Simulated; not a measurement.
# BiOBr (P4/nmm): the gap up the ladder of methods

What gap does each level of theory give for BiOBr (P4/nmm), and in what time?

Program: an electronic-structure code. Level of theory: density functionals, hybrids and G0W0, plane waves, PAW. Results are calculated unless marked as measured.

The database entry behind the starting cell differs from later determinations by our own check (0.1 to 0.3 % short, probably kX units), so it need not match the best structure at ambient conditions.

**1. Starting point**

The structure is tetragonal, space group P4/nmm (No. 129). Conventional cell: a = 3.916 Å, b = 3.916 Å, c = 8.077 Å, α = 90.00°, β = 90.00°, γ = 90.00°. Bi has 4 O at 2.32 Å and 4 Br at 3.18 Å nearest. Nearest to Br lie 4 Bi at 3.18 Å. O has 4 Bi at 2.32 Å nearest. Farther neighbours and most contacts between anions are not listed.

The cell and positions come from the Crystallography Open Database and are kept as given unless a step says otherwise. Spin-orbit coupling is left out unless a step names it. The default PAW set here is soft_2. Its files were made with PBE.

**2. LDA on the 6×6×4 mesh**

This step: DFT, LDA, plane waves, PAW.

The input, input.yaml:

```yaml
crystal:
  lattice:
    - [3.916, 0.0, 0.0]
    - [0.0, 3.916, 0.0]
    - [0.0, 0.0, 8.077]
  atoms:
    - { symbol: Bi, position: [0.0, 0.5, 0.154] }
    - { symbol: Bi, position: [0.5, 0.0, 0.846] }
    - { symbol: Br, position: [0.0, 0.5, 0.653] }
    - { symbol: Br, position: [0.5, 0.0, 0.347] }
    - { symbol: O, position: [0.0, 0.0, 0.0] }
    - { symbol: O, position: [0.5, 0.5, 0.0] }
kpoints:
  mp_grid: { grid: [6, 6, 4] }
  band_path:
    path:
      - [0.0, 0.0, 0.0]
      - [0.0, 0.5, 0.0]
      - [0.5, 0.5, 0.0]
      - [0.0, 0.0, 0.5]
      - [0.0, 0.5, 0.5]
      - [0.5, 0.5, 0.5]
      - [0.0, 0.4, 0.5]
    npoints: 1
hamiltonian:
  xc: lda
scf:
  occupations: { method: fixed }
  n_extra_bands: 6
output:
  forces: true
  stress: true
  eigenvalues: true
  write_density: true
  write_potential: true
  elf: true
  volumetric_format: npy
```

The run is started by

```bash
$ dft run input.yaml --threads 3 --pin off --max-ram 64512MiB --backend cuda --events-out ev --progress --plain --runs-dir out --devices 1 --max-vram 24GiB  # rebuilt from the run's record
```

Numbers of over 12 decimals in the logs are rounded to 6 here.

Output:

```text
scf.n_extra_bands = 6 over 28 filled bands (N_el = 56.0): the run solves 34 bands
GPUs: using 1 of 1 available (devices: 1).
Engine: dft, x86_64-unknown-linux-gnu
Pseudopotentials: kind: paw
Pseudopotential: Bi, paw, valence charge 15, recommended cutoff 420 eV (normal), Bi.paw
Pseudopotential: Br, paw, valence charge 7, recommended cutoff 420 eV (normal), Br.paw
Pseudopotential: O, paw, valence charge 6, recommended cutoff 420 eV (normal), O.paw
Functional definition: SPW92
  exchange = slater_x
  correlation = pw_c
device memory: the entry about to start is reckoned to put 1.8 GiB on a device that reports 76.3 GiB free (of which the cap on the GPU budget leaves the run 24.0 GiB)
GPU FFT provider: cuFFT
GPU libraries: cuBLAS 13.8.1, cuFFT 12.4.0, cuSOLVER 12.3.2
Crystal: 6 atoms, lattice volume = 123.861 Å³
Basis set: ecut = 420 eV, 2419 PW (Γ)
Bands: 34, of which v1, the nominal top of the filled ones, is band 28 counted from 1 (27 counted from 0)
Symmetry: 16 space group operations
Space group: P4/nmm (ITA 129), of the structure as read, at distance tolerance 5.0e-5 Å
k-points: 30 of 144
Non-local potential: Bi, projectors of the file, l = 0: 2, l = 1: 2, l = 2: 2, l = 3: 2
Non-local potential: Br, projectors of the file, l = 0: 2, l = 1: 2, l = 2: 2
Non-local potential: O, projectors of the file, l = 0: 2, l = 1: 2, l = 2: 1
PAW form: soft (Blöchl's): semilocal exchange-correlation on the pseudo side does not see the compensation charge
PAW frozen core: Bi, regenerated for the run's functional, and the local potential with it (the file was generated under x = pbe(κ = 0.804, μ = 0.219515), c = pbe(β = 0.066725))
PAW frozen core: Br, regenerated for the run's functional, and the local potential with it (the file was generated under x = pbe(κ = 0.804, μ = 0.219515), c = pbe(β = 0.066725))
PAW frozen core: O, regenerated for the run's functional, and the local potential with it (the file was generated under x = pbe(κ = 0.804, μ = 0.219515), c = pbe(β = 0.066725))
PAW one-centre angular grid: Bi, 590 points (default); XC on 64 Gauss nodes
PAW one-centre angular grid: Br, 110 points (default); XC on 64 Gauss nodes
PAW one-centre angular grid: O, 110 points (default); XC on 64 Gauss nodes
Initial density: superposition of atomic densities (neutral atoms: chi_scale 0, normalization atom), corrected by the library's trained network
Initial wavefunctions: pseudopotential atomic-orbital guess
GPU buffer pool allocated for 39366 grid points (all kernels)
GPU transforms: local potential and band sums: pruned to the plane-wave sphere, on 27×27×54
Functional: x = slater, c = lda
SCF iter   1: F=—  HF=-30671.933078 eV  |F-HF|=—  |Δ(HF+E_count)|=         —  Δρ=1.12e-2  dr2=1.45e-1  ethr=1.77e-3  ⟨swp⟩=4.8  Hψ=3705  notcnv=0  defer=116
preconditioner: auto → Resta (q_TF=auto, 2.390 Å⁻¹)  ε∞=3.4  [insulator: Δε(μ)=2.014 eV  Ē_g=16.277 eV  n_scr=30 (ndim 8)  ℏωp=25.0 eV  f_vac=0.002  ε∞_Penn≈3.4]
SCF iter   2: F=—  HF=-30671.908430 eV  |F-HF|=—  |Δ(HF+E_count)|=   2.46e-2  Δρ=6.03e-3  dr2=5.17e-2  ethr=2.59e-4  ⟨swp⟩=2.0  Hψ=1863  notcnv=0  defer=117
SCF iter   3: F=—  HF=-30671.900138 eV  |F-HF|=—  |Δ(HF+E_count)|=   8.29e-3  Δρ=2.09e-3  dr2=4.19e-3  ethr=9.23e-5  ⟨swp⟩=2.2  Hψ=1386  notcnv=0  defer=120
SCF iter   4: F=—  HF=-30671.899123 eV  |F-HF|=—  |Δ(HF+E_count)|=   1.01e-3  Δρ=5.79e-4  dr2=3.27e-4  ethr=7.47e-6  ⟨swp⟩=2.3  Hψ=1400  notcnv=0  defer=120
SCF iter   5: F=—  HF=-30671.898988 eV  |F-HF|=—  |Δ(HF+E_count)|=   1.36e-4  Δρ=8.88e-5  dr2=9.74e-6  ethr=5.85e-7  ⟨swp⟩=2.6  Hψ=1379  notcnv=0  defer=96
SCF iter   6: F=—  HF=-30671.899149 eV  |F-HF|=—  |Δ(HF+E_count)|=   1.61e-4  Δρ=1.97e-5  dr2=4.88e-7  ethr=1.74e-8  ⟨swp⟩=2.4  Hψ=1587  notcnv=0  defer=73
SCF iter   7: F=-30671.899149 eV  HF=-30671.899149 eV  |F-HF|=1.31e-9  |Δ(HF+E_count)|=   1.39e-7  Δρ=2.45e-6  dr2=8.66e-9  ethr=1.79e-10  ⟨swp⟩=16.8  Hψ=10738  notcnv=0
SCF 1 converged in 7 iterations: F = -30671.899149 eV  dr2 = 8.66e-9
[...]
device memory: the entry about to start is reckoned to put 1.4 GiB on a device that reports 77.6 GiB free (of which the cap on the GPU budget leaves the run 24.0 GiB)
NSCF: frozen V_eff on 7 k-points
SCF converged after 7 iterations
Free energy (F): -30671.899149 eV
Harris-Foulkes:  -30671.899149 eV  (|F-HF|=1.31e-9)
Internal energy: -30671.899149 eV  (E = F + TS)
E sigma→0 (E₀):  -30671.899149 eV
Fermi energy:    7.225989 eV
--- Per-component energies (eV) ---
  E_band       = -239.438611
  E_kinetic    = 1219.261139
  E_local      = -5452.978218  (includes V_loc(G=0)·N_el)
  E_nonlocal   = 1379.486057
  E_hartree    = 1989.982235
  E_xc         = -970.776943
  E_vxc        = -688.183859  (∫ρ·V_xc dr)
  E_paw        = -25321.044469  (= ΣΔE_a)
  E_vpaw       = -676.996562  (= ΣTr[D̂ρ^β])
  E_aug_tail   = 0.003955  (compensation charges beyond the density's cutoff)
  E_ewald      = -3516.430001
  E_core_change = 0.597096  (= ΣΔE_core)
  E_smearing   = -0.000000  (= −TS)
  E_closure    = 0.000000  (closes the sum)
  Σ components = -30671.899149   (vs F -30671.899149, Δ=0.00e0)
--- Forces (eV/Å), atoms counted from 1 ---
  atom   1  Bi     0.00000000     0.00000000    -0.05460518
  atom   2  Bi    -0.00000000     0.00000000     0.05460518
  atom   3  Br    -0.00000000     0.00000000     0.19218624
  atom   4  Br     0.00000000     0.00000000    -0.19218624
  atom   5  O      0.00000000     0.00000000    -0.00000000
  atom   6  O     -0.00000000     0.00000000     0.00000000
  max |Σ_I F_I| component: 0.00e0 eV/Å
--- Stress (GPa, compression-positive) ---
       -2.779860       0.000000      -0.000000
        0.000000      -2.779860       0.000000
       -0.000000       0.000000      -2.137754
  P = ⅓ Tr σ = -2.5658 GPa (-25.658 kbar)
--- Band table (eV; the first three rows and the last of 30) ---
  k-point 0: bands = [... 24 lower, 6.2315, 6.5007, 6.5007, 6.5690, 9.5245, 10.4354, 12.1104, 12.1104, ... 2 higher]
  k-point 1: bands = [... 24 lower, 6.2004, 6.6892, 6.6892, 6.8462, 9.3957, 10.0656, 12.0210, 12.0210, ... 2 higher]
  k-point 2: bands = [... 24 lower, 6.3015, 6.8156, 6.8156, 7.1212, 9.3357, 9.6181, 11.9350, 11.9350, ... 2 higher]
  k-point 29: bands = [... 24 lower, 6.1462, 6.1462, 6.2268, 6.2268, 11.2201, 11.2201, 12.4926, 12.4926, ... 2 higher]
```

Elapsed: 5.4 s, on 1 × NVIDIA H100 80GB HBM3 (shared by 3 runs) with 3 threads of AMD EPYC 7R13 (Zen 3), shared host; peak memory 0.99 GiB.

The column dr2 measures how far the density is from self-consistency, as an energy; F and HF (Harris–Foulkes) agree once it is small.

Numbers from this step:

```yaml
pressure: -2.566 GPa
gap: 2.043 eV
valence_top_at: k = (0.000, 0.400, 0.500)
conduction_bottom_at: Z
least_direct_gap: 2.214 eV
```

Over mesh and listed points the gap is 2.043 eV, from k = (0.000, 0.400, 0.500) to k = (0.000, 0.000, 0.500). The least direct gap found is 2.214 eV, at k = (0.000, 0.000, 0.500). On the 6×6×4 mesh alone the same run gives 2.110 eV, so that mesh misses an edge of LDA: 2.110 − 2.043 = +0.067 eV.

**3. PBE on the 6×6×4 mesh**

Levels along a band path and on the mesh show where this functional puts the band edges.

This step: DFT, PBE, plane waves, PAW.

input.yaml, the sections that differ from step 2:

```yaml
kpoints:
  mp_grid: { grid: [6, 6, 4] }
  band_path:
    path:
      - [[0.0, 0.0, 0.0], [0.0, 0.5, 0.0], [0.5, 0.5, 0.0], [0.0, 0.0, 0.0], [0.0, 0.0, 0.5], [0.0, 0.5, 0.5], [0.5, 0.5, 0.5], [0.0, 0.0, 0.5]]
      - [[0.0, 0.5, 0.0], [0.0, 0.5, 0.5]]
      - [[0.5, 0.5, 0.0], [0.5, 0.5, 0.5]]
    npoints: 10
hamiltonian:
  xc: pbe
scf:
  occupations: { method: fermi_dirac, width: 0.02 }
  n_extra_bands: 6
# crystal, output: as in step 2
```

Output:

```text
[...]
GPUs: using 1 of 1 available (devices: 1).
[...]
GPU FFT provider: cuFFT
GPU libraries: cuBLAS 13.8.1, cuFFT 12.4.0, cuSOLVER 12.3.2
Crystal: 6 atoms, lattice volume = 123.861 Å³
Basis set: ecut = 420 eV, 2419 PW (Γ), exchange–correlation on 54×54×108 points (8 copies of the dense FFT grid, shifted against one another)
Bands: 34, of which v1, the nominal top of the filled ones, is band 28 counted from 1 (27 counted from 0)
Symmetry: 16 space group operations
[...]
k-points: 30 of 144
[...]
GPU buffer pool allocated for 39366 grid points (all kernels)
[...]
SCF iter   1: F=—  HF=-31496.003101 eV  |F-HF|=—  |Δ(HF+E_count)|=         —  Δρ=1.40e-3  dr2=2.50e-3  ethr=1.77e-3  ⟨swp⟩=7.9  Hψ=4729  notcnv=0
[...]
atom   1  Bi     0.00000000     0.00000000     0.40944985
  atom   2  Bi    -0.00000000     0.00000000    -0.40944985
  atom   3  Br    -0.00000000     0.00000000     0.01350572
  atom   4  Br     0.00000000     0.00000000    -0.01350572
  atom   5  O      0.00000000     0.00000000    -0.00000000
  atom   6  O     -0.00000000     0.00000000     0.00000000
  max |Σ_I F_I| component: 5.55e-17 eV/Å
--- Stress (GPa, compression-positive) ---
        4.002621       0.000000      -0.000000
        0.000000       4.002621       0.000000
       -0.000000       0.000000       3.866616
  P = ⅓ Tr σ = 3.9573 GPa (39.573 kbar)
--- Band table (eV; the first three rows and the last of 30) ---
  k-point 0: bands = [... 24 lower, 6.5541, 6.8246, 6.8246, 6.9305, 10.0053, 10.9294, 12.5988, 12.5988, ... 2 higher]
  k-point 1: bands = [... 24 lower, 6.5845, 7.0036, 7.0036, 7.1903, 9.8811, 10.5825, 12.5129, 12.5129, ... 2 higher]
  k-point 2: bands = [... 24 lower, 6.6783, 7.1246, 7.1246, 7.4413, 9.8105, 10.1785, 12.4304, 12.4304, ... 2 higher]
  k-point 29: bands = [... 24 lower, 6.4756, 6.4756, 6.5902, 6.5902, 11.6550, 11.6550, 12.9826, 12.9826, ... 2 higher]
[key lines of the parts left out:]
SCF converged after 6 iterations
Free energy (F): -31496.004310 eV
Fermi energy:    8.719851 eV
```

Wall time 6.2 s (1 × NVIDIA H100 80GB HBM3 (shared by 3 runs) with 3 threads); peak memory 1.1 GiB; 6.5 s of CPU time.

This step gave:

```
pressure             : 3.957 GPa
filled bands         : 28
gap                  : 2.167 eV
valence top at       : k = (0.000, 0.400, 0.500)
conduction bottom at : Z
least direct gap     : 2.369 eV
```

Over mesh and path the gap is 2.167 eV, from k = (0.000, 0.400, 0.500) to k = (0.000, 0.000, 0.500). The least direct gap found is 2.369 eV, at k = (0.000, 0.000, 0.500). On the 6×6×4 mesh alone the same run gives 2.226 eV, so that mesh misses an edge of PBE: 2.226 − 2.167 = +0.059 eV. PBE against LDA: 2.167 − 2.043 = +0.124 eV, with the same mesh, files and cutoff, and both edges at the same k points.

**4. PBE+SOC on the 6×6×4 mesh**

This run has two-component orbitals with spin-orbit coupling.

This step: DFT, PBE with spin-orbit coupling, plane waves, PAW.

input.yaml, the sections that differ from step 3:

```yaml
kpoints:
  mp_grid: { grid: [6, 6, 4] }
  band_path:
    path:
      - [0.0, 0.0, 0.0]
      - [0.0, 0.5, 0.0]
      - [0.5, 0.5, 0.0]
      - [0.0, 0.0, 0.5]
      - [0.0, 0.5, 0.5]
      - [0.5, 0.5, 0.5]
      - [0.0, 0.4, 0.5]
    npoints: 1
scf:
  occupations: { method: fixed }
  n_extra_bands: 12
magnetization:
  noncollinear: true
  spin_orbit: true
output:
  forces: true
  stress: true
  eigenvalues: true
# crystal, hamiltonian: as in step 3
```

Output:

```text
[...]
GPUs: using 1 of 1 available (devices: 1).
[...]
non-collinear run that drives no moment, with spin-orbit: no starting moment large enough to seed its density (crystal.atoms[].spin), no starting occupations that ask for one, no magnetisation constraint and no magnetic field, so the semilocal B_xc is pinned to zero
[...]
k-point 0: bands = [... 52 lower, 6.9768, 6.9768, 7.0470, 7.0470, 9.6583, 9.6583, 10.1403, 10.1403, ... 8 higher]
  k-point 1: bands = [... 52 lower, 7.1477, 7.1477, 7.2794, 7.2794, 9.5409, 9.5409, 9.9156, 9.9156, ... 8 higher]
  k-point 2: bands = [... 52 lower, 7.2635, 7.2635, 7.5067, 7.5067, 9.4969, 9.4969, 9.5923, 9.5923, ... 8 higher]
  k-point 29: bands = [... 52 lower, 6.4854, 6.4854, 6.4854, 6.4854, 11.0900, 11.0900, 11.0900, 11.0900, ... 8 higher]
[key lines of the parts left out:]
SCF converged after 8 iterations
Magnetization: |M| = 0.0000 μB,  M = (+0.0000, +0.0000, +0.0000) μB
Free energy (F): -31579.577045 eV
Fermi energy:    7.595323 eV
P = ⅓ Tr σ = 4.3384 GPa (43.384 kbar)
```

The job ended after 4.3 s (1 × NVIDIA H100 80GB HBM3 (shared by 3 runs) with 3 threads; peak memory 1.1 GiB; 7.3 s of CPU time).

Numbers from this step:

```
pressure             : 4.338 GPa
gap                  : 1.850 eV
valence top at       : k = (0.000, 0.400, 0.500)
conduction bottom at : Z
least direct gap     : 1.990 eV
```

Over mesh and listed points the gap is 1.850 eV, from k = (0.000, 0.400, 0.500) to k = (0.000, 0.000, 0.500). The least direct gap found is 1.990 eV, at k = (0.000, 0.000, 0.500). On the 6×6×4 mesh alone the same run gives 1.902 eV, so that mesh misses an edge of PBE+SOC: 1.902 − 1.850 = +0.052 eV. The pressure in this cell is 4 GPa; the cell is kept. PBE+SOC against PBE: 1.850 − 2.167 = −0.317 eV, with the same mesh, set of files (read in its fully relativistic form for the spin-orbit run) and cutoff, and both edges at the same k points. The spin-orbit run sees mesh and listed points alone, so its gap is an upper bound: the coupling can move an edge off these points, and the change over the zone, its sign included where it is small, is not known.

**5. r2SCAN on the 6×6×4 mesh**

r2SCAN is a meta-GGA: it depends on the kinetic-energy density as well as on the density and its gradient.

This step: DFT, r2SCAN, plane waves, PAW.

Changes to input.yaml since step 4:

```diff
@@ -25,9 +25,6 @@
 hamiltonian:
-  xc: pbe
+  xc: r2scan
 scf:
   occupations: { method: fixed }
-  n_extra_bands: 12
-magnetization:
-  noncollinear: true
-  spin_orbit: true
+  n_extra_bands: 6
 output:
```

Output:

```text
[...]
GPUs: using 1 of 1 available (devices: 1).
[...]
GPU FFT provider: cuFFT
GPU libraries: cuBLAS 13.8.1, cuFFT 12.4.0, cuSOLVER 12.3.2
Crystal: 6 atoms, lattice volume = 123.861 Å³
Basis set: ecut = 500 eV, 3133 PW (Γ), exchange–correlation on 120×120×240 points (64 copies of the dense FFT grid, shifted against one another)
[...]
k-point 0: bands = [... 24 lower, 6.2009, 6.4870, 6.4870, 6.6558, 10.1290, 11.0143, 12.7461, 12.7461, ... 2 higher]
  k-point 1: bands = [... 24 lower, 6.2286, 6.6631, 6.6631, 6.9026, 9.9951, 10.6925, 12.6607, 12.6607, ... 2 higher]
  k-point 2: bands = [... 24 lower, 6.3156, 6.7821, 6.7821, 7.1379, 9.8975, 10.3352, 12.5789, 12.5789, ... 2 higher]
  k-point 29: bands = [... 24 lower, 6.1310, 6.1310, 6.1696, 6.1696, 11.7856, 11.7856, 13.1569, 13.1569, ... 2 higher]
[key lines of the parts left out:]
SCF converged after 7 iterations
Free energy (F): -31547.212738 eV
Fermi energy:    7.296716 eV
P = ⅓ Tr σ = 1.4656 GPa (14.656 kbar)
```

Run time: 8.3 s. Hardware: 1 × NVIDIA H100 80GB HBM3 (shared by 3 runs) with 3 threads; peak memory 1.1 GiB; 3.6 s of CPU time.

Numbers from this step:

```
pressure             : 1.466 GPa
gap                  : 2.546 eV
valence top at       : k = (0.000, 0.400, 0.500)
conduction bottom at : Z
least direct gap     : 2.760 eV
```

Over mesh and listed points the gap is 2.546 eV, from k = (0.000, 0.400, 0.500) to k = (0.000, 0.000, 0.500). The least direct gap found is 2.760 eV, at k = (0.000, 0.000, 0.500). On the 6×6×4 mesh alone the same run gives 2.601 eV, so that mesh misses an edge of r2SCAN: 2.601 − 2.546 = +0.055 eV. r2SCAN against PBE: 2.546 − 2.167 = +0.379 eV. The runs also differ in plane-wave cutoff (420 eV and 500 eV), so how much of this comes from the functional alone is not known.

**6. HSE06 on the 4×4×2 mesh**

HSE06 mixes in a quarter of exact exchange at short range.

This step: DFT, HSE06, plane waves, PAW.

Changes to input.yaml since step 5:

```diff
@@ -13,3 +13,3 @@
 kpoints:
-  mp_grid: { grid: [6, 6, 4] }
+  mp_grid: { grid: [4, 4, 2] }
   band_path:
@@ -25,3 +25,3 @@
 hamiltonian:
-  xc: r2scan
+  xc: hse06
 scf:
```

Output:

```text
[...]
--- Band table (eV; the first three rows and the last of 12) ---
  k-point 0: bands = [... 24 lower, 5.7195, 6.0301, 6.0301, 6.2279, 10.2528, 11.1761, 12.9589, 12.9589, ... 2 higher]
  k-point 1: bands = [... 24 lower, 5.7618, 6.3400, 6.3400, 6.7342, 10.0126, 10.4433, 12.7821, 12.7821, ... 2 higher]
  k-point 2: bands = [... 24 lower, 6.1909, 6.3716, 6.4502, 6.7629, 11.8939, 12.1820, 12.1920, 12.7025, ... 2 higher]
  k-point 11: bands = [... 24 lower, 5.5087, 5.5087, 5.6301, 5.6301, 11.9430, 11.9430, 13.4358, 13.4358, ... 2 higher]
[key lines of the parts left out:]
Free energy (F): -31506.443490 eV
Fermi energy:    6.821216 eV
P = ⅓ Tr σ = 0.5800 GPa (5.800 kbar)
```

Elapsed: 19 s, on 1 × NVIDIA H100 80GB HBM3 (shared by 3 runs) with 3 threads; peak memory 2 GiB; 27 s of CPU time.

This step gave:

```yaml
gap: 3.035 eV
valence_top_at: k = (0.000, 0.400, 0.500)
conduction_bottom_at: Z
least_direct_gap: 3.278 eV
exact_exchange_fraction: 0.25
```

Over mesh and listed points the gap is 3.035 eV, from k = (0.000, 0.400, 0.500) to k = (0.000, 0.000, 0.500). The least direct gap found is 3.278 eV, at k = (0.000, 0.000, 0.500). On the 4×4×2 mesh alone the same run gives 3.191 eV, so that mesh misses an edge of HSE06: 3.191 − 3.035 = +0.156 eV. HSE06 against PBE: 3.035 − 2.167 = +0.868 eV. The runs also differ in mesh (6×6×4 and 4×4×2), so how much of this comes from the functional alone is not known. The program's warnings for this run: stress exchange threshold loose; stress scf threshold loose.

(Continued in part 2 of 2.)

[Paths, hosts, dates, memory and timing lines, banners, echoed tables and standing remarks are left out of the program output.]

[Logs are printed without paths, hosts, clocks, repeated set-up lines and the standing remarks that a program may print on its own settings, such as how far it seeks lower states.]

[Runs of the session that timed out or met a known fault of the program may be left out.]

[Cells called generated may have been cut or substituted from an entry of the Crystallography Open Database or the Materials Project.]

[Hosts, paths, dates, database ids (printed as entryN), source tags and the programs' standing remarks are cut or masked in the printed files.]

[Where an RPA ε∞ is given, it is that of the G0W0 mesh and is not shown converged in it. Names of k-points follow the symmetry that the program found, which can be lower than the space group named. Band edges on a path are those of the sampled points; other points can move an edge, and change direct to indirect where valleys lie close.]

[Hybrid gaps are those of their k-mesh and are not shown converged in it.]
